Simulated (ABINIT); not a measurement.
**CdS (Greenockite): G0W0 in ABINIT against the plane-wave cutoff**

Aim: move the plane-wave cutoff of a G0W0 run on CdS (Greenockite) over a wide range.

Main program and level: ABINIT 10.8.3; PBE and many-body steps on it, plane waves.

The database entry behind the starting cell differs from later determinations by our own check (about 0.35 % long), so it need not match the best structure at ambient conditions.

## 1. The starting structure

It takes space group P6_3mc (No. 186, hexagonal). Conventional cell: a = 4.150 Å, b = 4.150 Å, c = 6.737 Å, α = 90.00°, β = 90.00°, γ = 120.00°. Nearest to Cd lie 4 S at 2.53 to 2.54 Å. S has 4 Cd at 2.53 to 2.54 Å nearest. Farther neighbours and most contacts between anions are not listed.

The cell and positions come from the Crystallography Open Database and are kept as given unless a step says otherwise.

## 2. Empty states on the mesh, 3×3×2 mesh, 207 bands

This step: ABINIT 10.8.3; DFT, PBE, plane waves, norm-conserving pseudopotentials.

The sums over transitions need many empty states on a uniform mesh; this step solves for them.

Input file run.abi:

```
acell 3*1.0 Angstrom
rprim 
  4.149999999997 0.000000000001 0.000000000000
  -2.074999999999 3.594005425702 0.000000000000
  0.000000000000 0.000000000000 6.737000000000
ntypat 2
znucl 48 16
natom 4
typat 1 1 2 2
xred 
  0.333333333333 0.666666666667 0.000000000000
  0.666666666667 0.333333333333 0.500000000000
  0.333333333333 0.666666666667 0.375000000000
  0.666666666667 0.333333333333 0.875000000000
pp_dirpath "pseudos"
pseudos "Cd.upf, S.upf"
ecut 47
ngkpt 3 3 2
nshiftk 1
shiftk 0 0 0
kptopt 1
chksymbreak 0
iscf -2
irdden 1
istwfk *1
nband 207
nbdbuf 18
tolwfr 1e-09
nstep 60
prtvol 0
indata_prefix "in"
outdata_prefix "out"
tmpdata_prefix "tmp"
```

On the command line:

```console
$ OMP_NUM_THREADS=1 mpirun -n 4 abinit run.abi > log
```

Numbers of over 12 decimals in the logs are rounded to 6 here.

Log:

```text
.Version 10.8.3 of ABINIT. v10.8.2 released Aug 2026.

 Symmetries : space group P6_3 m c (#186); Bravais hP (primitive hexag.)
[... echo of the input left out ...]
== DATASET  1 ==================================================================
-   mpi_nproc: 4, omp_nthreads: 1 (-1 if OMP is not activated)

--- !DatasetInfo
iteration_state: {dtset: 1, }
dimensions: {natom: 4, nkpt: 6, mband: 207, nsppol: 1, nspinor: 1, nspden: 1, mpw: 10458, }
cutoff_energies: {ecut:  47.0, pawecutdg:  -1.0, }
[...]
2.84075    2.86587    2.88403    2.88403    2.92971    2.92971    2.93002    2.94024
   2.94024    2.96455    2.96455    3.01035    3.01035    3.01288    3.01289    3.01463
   3.01555    3.06633    3.06650    3.07743    3.07794    3.08925    3.13423
 prteigrs : prtvol=0 or 1, do not print more k-points.

== END DATASET(S) ==============================================================
================================================================================

 -outvars: echo values of variables after computation  --------
            nband         207
             nkpt           6
          spgroup         186
 [... the other variables as echoed above ...]

 Calculation completed.
```

Elapsed: 4.3 min, on 4 MPI ranks of Intel Xeon Platinum 8488C (Sapphire Rapids), shared host; peak memory 0.57 GiB.

Numbers from this step:

* gap: 1.175 eV
* k of the valence top: 0, 0, 0
* k of the conduction bottom: 0, 0, 0
* least direct gap: 1.175 eV
* k points computed: 6
* lowest point of the top converged band, above the valence top: 72.6808 eV

On this mesh the gap is 1.175 eV.

The density comes from a self-consistent run that is not shown.

## 3. Empty states on the mesh, 3×3×2 mesh, 73 bands

Changes to run.abi since step 2:

```diff
@@ -16,3 +16,3 @@
 pseudos "Cd.upf, S.upf"
-ecut 47
+ecut 28
 ngkpt 3 3 2
@@ -25,4 +25,4 @@
 istwfk *1
-nband 207
-nbdbuf 18
+nband 73
+nbdbuf 6
 tolwfr 1e-09
```

Log:

```text
.Version 10.8.3 of ABINIT. v10.8.2 released Aug 2026.

 Symmetries : space group P6_3 m c (#186); Bravais hP (primitive hexag.)
[... echo of the input left out ...]
== DATASET  1 ==================================================================
-   mpi_nproc: 4, omp_nthreads: 1 (-1 if OMP is not activated)

--- !DatasetInfo
iteration_state: {dtset: 1, }
dimensions: {natom: 4, nkpt: 6, mband: 73, nsppol: 1, nspinor: 1, nspden: 1, mpw: 4830, }
cutoff_energies: {ecut:  28.0, pawecutdg:  -1.0, }
[...]
1.05037    1.05037    1.05999    1.09108    1.09108    1.12645    1.14241    1.14278
   1.14278    1.16693    1.16693    1.17344    1.23545    1.25419    1.27384    1.27401
   1.30938
 prteigrs : prtvol=0 or 1, do not print more k-points.

== END DATASET(S) ==============================================================
================================================================================

 -outvars: echo values of variables after computation  --------
            nband          73
             nkpt           6
          spgroup         186
 [... the other variables as echoed above ...]

 Calculation completed.
```

The job ended after 23 s (4 MPI ranks; peak memory 0.33 GiB; 93 s of CPU time).

Numbers from this step:

```
gap                                                           : 1.230 eV
k of the valence top                                          : 0, 0, 0
k of the conduction bottom                                    : 0, 0, 0
least direct gap                                              : 1.230 eV
k points computed                                             : 6
lowest point of the top converged band, above the valence top : 27.06 eV
```

On this mesh the gap is 1.230 eV.

## 4. Empty states on the mesh, 3×3×2 mesh, 73 bands

Changes to run.abi since step 3:

```diff
@@ -16,3 +16,3 @@
 pseudos "Cd.upf, S.upf"
-ecut 28
+ecut 38
 ngkpt 3 3 2
```

Log:

```text
.Version 10.8.3 of ABINIT. v10.8.2 released Aug 2026.

 Symmetries : space group P6_3 m c (#186); Bravais hP (primitive hexag.)
[... echo of the input left out ...]
== DATASET  1 ==================================================================
-   mpi_nproc: 4, omp_nthreads: 1 (-1 if OMP is not activated)

--- !DatasetInfo
iteration_state: {dtset: 1, }
dimensions: {natom: 4, nkpt: 6, mband: 73, nsppol: 1, nspinor: 1, nspden: 1, mpw: 7599, }
cutoff_energies: {ecut:  38.0, pawecutdg:  -1.0, }
[...]
1.04948    1.04948    1.05948    1.09061    1.09061    1.12642    1.14004    1.14191
   1.14191    1.16641    1.16641    1.17348    1.23476    1.25353    1.27370    1.27387
   1.30900
 prteigrs : prtvol=0 or 1, do not print more k-points.

== END DATASET(S) ==============================================================
================================================================================

 -outvars: echo values of variables after computation  --------
            nband          73
             nkpt           6
          spgroup         186
 [... the other variables as echoed above ...]

 Calculation completed.
```

It took 37 s on 4 MPI ranks; peak memory 0.38 GiB.

Numbers from this step:

```yaml
gap: 1.198 eV
k_of_the_valence_top: 0, 0, 0
k_of_the_conduction_bottom: 0, 0, 0
least_direct_gap: 1.198 eV
k_points_computed: 6
lowest_point_of_the_top_converged_band_above_the_valence_top: 27.07 eV
```

On this mesh the gap is 1.198 eV.

## 5. Empty states on the mesh, 3×3×2 mesh, 73 bands

Changes to run.abi since step 4:

```diff
@@ -16,3 +16,3 @@
 pseudos "Cd.upf, S.upf"
-ecut 38
+ecut 59
 ngkpt 3 3 2
```

Log:

```text
.Version 10.8.3 of ABINIT. v10.8.2 released Aug 2026.

 Symmetries : space group P6_3 m c (#186); Bravais hP (primitive hexag.)
[... echo of the input left out ...]
== DATASET  1 ==================================================================
-   mpi_nproc: 4, omp_nthreads: 1 (-1 if OMP is not activated)

--- !DatasetInfo
iteration_state: {dtset: 1, }
dimensions: {natom: 4, nkpt: 6, mband: 73, nsppol: 1, nspinor: 1, nspden: 1, mpw: 14744, }
cutoff_energies: {ecut:  59.0, pawecutdg:  -1.0, }
[...]
1.04941    1.04941    1.05940    1.09056    1.09056    1.12641    1.13985    1.14184
   1.14184    1.16636    1.16636    1.17347    1.23467    1.25346    1.27364    1.27387
   1.30897
 prteigrs : prtvol=0 or 1, do not print more k-points.

== END DATASET(S) ==============================================================
================================================================================

 -outvars: echo values of variables after computation  --------
            nband          73
             nkpt           6
          spgroup         186
 [... the other variables as echoed above ...]

 Calculation completed.
```

Run time: 74 s. Hardware: 4 MPI ranks; peak memory 0.53 GiB.

This step gave:

```yaml
gap: 1.195 eV
k_of_the_valence_top: 0, 0, 0
k_of_the_conduction_bottom: 0, 0, 0
least_direct_gap: 1.195 eV
k_points_computed: 6
lowest_point_of_the_top_converged_band_above_the_valence_top: 27.07 eV
```

On this mesh the gap is 1.195 eV.

## 6. Screening, 3×3×2 mesh, 67 bands, screening to 106.1 eV

The RPA dielectric matrix is built and inverted for each q.

This step: RPA screening on PBE, plane waves, norm-conserving pseudopotentials.

Changes to run.abi since step 5:

```diff
@@ -16,3 +16,3 @@
 pseudos "Cd.upf, S.upf"
-ecut 59
+ecut 28
 ngkpt 3 3 2
@@ -22,10 +22,11 @@
 chksymbreak 0
-iscf -2
-irdden 1
 istwfk *1
-nband 73
-nbdbuf 6
-tolwfr 1e-09
-nstep 60
-prtvol 0
+occopt 1
+irdwfk 1
+optdriver 3
+nband 67
+ecuteps 3.9
+inclvkb 2
+awtr 1
+symchi 1
 indata_prefix "in"
```

Log:

```text
.Version 10.8.3 of ABINIT. v10.8.2 released Aug 2026.

 Symmetries : space group P6_3 m c (#186); Bravais hP (primitive hexag.)
[... echo of the input left out ...]
== DATASET  1 ==================================================================
-   mpi_nproc: 4, omp_nthreads: 1 (-1 if OMP is not activated)

--- !DatasetInfo
iteration_state: {dtset: 1, }
dimensions: {natom: 4, nkpt: 6, mband: 67, nsppol: 1, nspinor: 1, nspden: 1, mpw: 4830, }
cutoff_energies: {ecut:  28.0, pawecutdg:  -1.0, }
electrons: {nelect:   5.20000000E+01, charge:   0.00000000E+00, occopt:   1.00000000E+00, tsmear:   1.00000000E-02, }

 SCREENING: Calculation of the susceptibility and dielectric matrices

 Based on a program developped by R.W. Godby, V. Olevano, G. Onida, and L. Reining.
 Incorporated in ABINIT by V. Olevano, G.-M. Rignanese, and M. Torrent.
.Using double precision arithmetic ; gwpc =  8

[... cell and pseudopotentials left out ...]
--------------------------------------------------------------------------------

 ==== K-mesh for the wavefunctions ====
 Number of points in the irreducible wedge :     6
[... list of points left out ...]
 Together with 12 symmetry operations and time-reversal symmetry
 yields    18 points in the full Brillouin Zone.

 ==== Q-mesh for the screening function ====
 Number of points in the irreducible wedge :     6
[... list of points left out ...]
 Together with 12 symmetry operations and time-reversal symmetry
 yields    18 points in the full Brillouin Zone.

 setmesh: FFT mesh size selected  =    30x   30x   48
          total number of points  =        43200

 vcoul_init : cutoff-mode = AUXILIARY_FUNCTION
 q-points for optical limit:   1
     1)      0.000010    0.000020    0.000030

- screening: taking advantage of time-reversal symmetry
- Maximum band index for partially occupied states nbvw = 26
- Remaining bands to be divided among processors   nbcw = 41
- Number of bands treated by each node ~10

 Number of electrons calculated from density =   52.0000; Expected =   52.0000
 average of density, n =  0.076686
 r_s =    1.4602
 omega_plasma =   26.7124 [eV]

 calculating chi0 at frequencies [eV] :
  1    0.000000E+00    0.000000E+00
  2    0.000000E+00    2.671236E+01

--------------------------------------------------------------------------------
  q-point number  1        q = ( 0.000000, 0.000000, 0.000000) [r.l.u.]
--------------------------------------------------------------------------------
[... chi0 elements left out ...]
 For q-point:  0.000010 0.000020 0.000030
  dielectric constant =  12.6277
  dielectric constant without local fields =  13.4289

  Average fulfillment of the sum rule on Im[epsilon] for q-point    1 :     28.98  [%]
[... wings left out ...]
  q-point number  2        q = ( 0.333333, 0.000000, 0.000000) [r.l.u.]
--------------------------------------------------------------------------------
[... chi0 elements left out ...]
  Average fulfillment of the sum rule on Im[epsilon] for q-point    2 :     33.74  [%]

 [... 4 further q-points ...]
```

It took 21 s on 4 MPI ranks; peak memory 1 GiB; 85 s of CPU time.

Numbers from this step:

| Item | Value |
| --- | --- |
| ε∞ with local fields, on this mesh, along the program's q direction | 12.63 |
| the same without local fields | 13.43 |
| plasma frequency | 26.71 eV |
| plane waves in the screening matrix | 251 |

Local fields lower ε∞ by 6 %. On a Γ-centred mesh this coarse the value itself is usually too large, while a short band sum pulls it down.

## 7. 28 Ha

This step: G0W0 on PBE, plane waves, norm-conserving pseudopotentials.

Changes to run.abi since step 6:

```diff
@@ -25,8 +25,15 @@
 irdwfk 1
-optdriver 3
+optdriver 4
 nband 67
+gwcalctyp 0
+ecutsigx 28
+symsigma 1
+nkptgw 1
+kptgw 
+  0.0000000000 0.0000000000 0.0000000000
+bdgw 
+  25 28
 ecuteps 3.9
-inclvkb 2
-awtr 1
-symchi 1
+irdscr 1
+ppmodel 1
 indata_prefix "in"
```

Log:

```text
.Version 10.8.3 of ABINIT. v10.8.2 released Aug 2026.

 Symmetries : space group P6_3 m c (#186); Bravais hP (primitive hexag.)
[... echo of the input left out ...]
== DATASET  1 ==================================================================
-   mpi_nproc: 4, omp_nthreads: 1 (-1 if OMP is not activated)

--- !DatasetInfo
iteration_state: {dtset: 1, }
dimensions: {natom: 4, nkpt: 6, mband: 67, nsppol: 1, nspinor: 1, nspden: 1, mpw: 4830, }
cutoff_energies: {ecut:  28.0, pawecutdg:  -1.0, }
electrons: {nelect:   5.20000000E+01, charge:   0.00000000E+00, occopt:   1.00000000E+00, tsmear:   1.00000000E-02, }

 SIGMA: Calculation of the GW corrections

 Based on a program developped by R.W. Godby, V. Olevano, G. Onida, and L. Reining.
 Incorporated in ABINIT by V. Olevano, G.-M. Rignanese, and M. Torrent.
.Using double precision arithmetic ; gwpc =  8

[... cell and pseudopotentials left out ...]
--------------------------------------------------------------------------------

 ==== K-mesh for the wavefunctions ====
 Number of points in the irreducible wedge :     6
[... list of points left out ...]
 Together with 12 symmetry operations and time-reversal symmetry
 yields    18 points in the full Brillouin Zone.

 ==== Q-mesh for screening function ====
 Number of points in the irreducible wedge :     6
[... list of points left out ...]
 Together with 12 symmetry operations and time-reversal symmetry
 yields    18 points in the full Brillouin Zone.

 vcoul_init : cutoff-mode = AUXILIARY_FUNCTION
 q-points for optical limit:   1
     1)      0.000010    0.000020    0.000030
 setmesh: FFT mesh size selected  =    36x   36x   64
          total number of points  =        82944

 Number of electrons calculated from density =   52.0000; Expected =   52.0000
 average of density, n =  0.076686
 r_s =    1.4602
 omega_plasma =   26.7124 [eV]

 === KS Band Gaps ===
  >>>> For spin  1
   Minimum direct gap =   1.2301 [eV], located at k-point      :   0.0000  0.0000  0.0000
   Fundamental gap    =   1.2301 [eV], Top of valence bands at :   0.0000  0.0000  0.0000
                                       Bottom of conduction at :   0.0000  0.0000  0.0000
 SIGMA fundamental parameters:
 PLASMON POLE MODEL  1
 number of plane-waves for SigmaX                 4747
 number of plane-waves for SigmaC and W            251
 number of plane-waves for wavefunctions          4747
 number of bands                                    67
 number of independent spin polarizations            1
 number of spinorial components                      1
 number of k-points in IBZ                           6
 number of q-points in IBZ                           6
 number of symmetry operations                      12
 number of k-points in BZ                           18
 number of q-points in BZ                           18
 number of frequencies for dSigma/dE                 9
 frequency step for dSigma/dE [eV]                0.25
 number of omega for Sigma on real axis              0
 max omega for Sigma on real axis  [eV]           0.00
 zcut for avoiding poles [eV]                     0.10

 EPSILON^-1 parameters (SCR file):
 dimension of the eps^-1 matrix on file            251
 dimension of the eps^-1 matrix used               251
 number of plane-waves for wavefunctions          4747
 number of bands                                    67
 number of q-points in IBZ                           6
 number of frequencies                               2
 number of real frequencies                          1
 number of imag frequencies                          1

 matrix elements of self-energy operator (all in [eV])

 Perturbative Calculation

--- !SelfEnergy_ee
iteration_state: {dtset: 1, }
kpoint     : [   0.000,    0.000,    0.000, ]
spin       : 1
KS_gap     :    1.230
QP_gap     :    2.148
Delta_QP_KS:    0.918
data: !SigmaeeData |
     Band     E0 <VxcDFT>   SigX SigC(E0)      Z dSigC/dE  Sig(E)    E-E0       E
       25   4.238 -15.291 -18.245   2.852   0.781  -0.280 -15.370  -0.079   4.159
       26   4.238 -15.291 -18.245   2.852   0.781  -0.280 -15.370  -0.079   4.159
       27   5.469 -10.578  -6.478  -3.068   0.813  -0.230  -9.740   0.839   6.307
       28   7.066 -10.940  -6.457  -3.218   0.814  -0.229  -9.911   1.029   8.095

== END DATASET(S) ==============================================================
================================================================================

 -outvars: echo values of variables after computation  --------
           etotal      0.0000000000E+00
            nband          67
             nkpt           6
          spgroup         186
 [... the other variables as echoed above ...]

 Calculation completed.
```

It took 3.8 s on 4 MPI ranks; peak memory 0.7 GiB.

Numbers from this step:

| Property | Result |
| --- | --- |
| G0W0 gap on the points computed | 2.148 eV |
| starting gap on the mesh | 1.230 eV |
| k of the valence top | 0, 0, 0 |
| k of the conduction bottom | 0, 0, 0 |
| Z at the valence top | 0.781 |
| Z at the conduction bottom | 0.813 |
| least direct G0W0 gap on the computed points | 2.148 eV |

(Continued in part 2 of 2.)

[Paths, hosts, dates, memory and timing lines, banners, echoed tables and standing remarks are left out of the program output.]

[Logs are printed without paths, hosts, clocks, repeated set-up lines and the standing remarks that a program may print on its own settings, such as how far it seeks lower states.]

[Runs of the session that timed out or met a known fault of the program may be left out.]

[Hosts, paths, dates, database ids (printed as entryN), source tags and the programs' standing remarks are cut or masked in the printed files.]

[G0W0 gaps are taken among the corrected bands and points alone; a level outside them can change the order at an edge.]

[Where the unnamed code stands beside ABINIT at settings called matched, ABINIT's density can come from a denser mesh and the files from another edition; pairs whose starting gaps differed by over 0.03 eV were left out, so agreement reads better than it is.]
